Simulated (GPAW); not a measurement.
Planning a run of GPAW 26.7.0 on ZnCu2SnS4 (I-4). The input:

```python
import json
import numpy as np
from gpaw.mpi import world
from ase import Atoms
from gpaw import GPAW, PW, FermiDirac

atoms = Atoms(['Zn', 'Cu', 'Cu', 'Sn', 'S', 'S', 'S', 'S'],
    cell=[[-2.7171000000, 2.7171000000, 5.4248000000],
      [2.7171000000, -2.7171000000, 5.4248000000],
      [2.7171000000, 2.7171000000, -5.4248000000]],
    scaled_positions=[[0.2500000000, 0.7500000000, 0.5000000000],
      [0.0000000000, 0.0000000000, 0.0000000000],
      [0.7500000000, 0.2500000000, 0.5000000000],
      [0.5000000000, 0.5000000000, 0.0000000000],
      [0.3716100000, 0.8844100000, 0.9996000000],
      [0.1155900000, 0.1151900000, 0.4872000000],
      [0.8848100000, 0.3720100000, 0.0004000000],
      [0.6279900000, 0.6283900000, 0.5128000000]],
    pbc=(True, True, True))
calc = GPAW(mode=PW(600),
    xc='PBE',
    kpts={'size': (6, 6, 6), 'gamma': True},
    occupations=FermiDirac(0.001),
    nbands=-10,
    convergence={'density': 1e-6, 'bands': -3},
    maxiter=100,
    txt='gs.txt')
atoms.calc = calc
res = {'energy': atoms.get_potential_energy()}
kpts = calc.get_ibz_k_points()
res['kpts'] = kpts
res['eigenvalues'] = [calc.get_eigenvalues(kpt=k) for k in range(len(kpts))]
res['n_electrons'] = calc.get_number_of_electrons()
calc.write('gs.gpw')

if world.rank == 0:
    with open('result.json', 'w') as f:
        json.dump(res, f, default=lambda x: x.tolist())
```

```sh
mpirun -n 8 gpaw python run.py
```

Estimate wall time and host memory on 8 MPI ranks of Arm Neoverse V1, shared host.

It took 2.1 min; on shared hardware allow 62 s to 4.1 min. Peak host memory was 1.9 GiB.

[Paths, hosts, dates, memory and timing lines, banners, echoed tables and standing remarks are left out of the program output.]

[Logs are printed without paths, hosts, clocks, repeated set-up lines and the standing remarks that a program may print on its own settings, such as how far it seeks lower states.]

[Runs of the session that timed out or met a known fault of the program may be left out.]

[Hosts, paths, dates, database ids (printed as entryN), source tags and the programs' standing remarks are cut or masked in the printed files.]
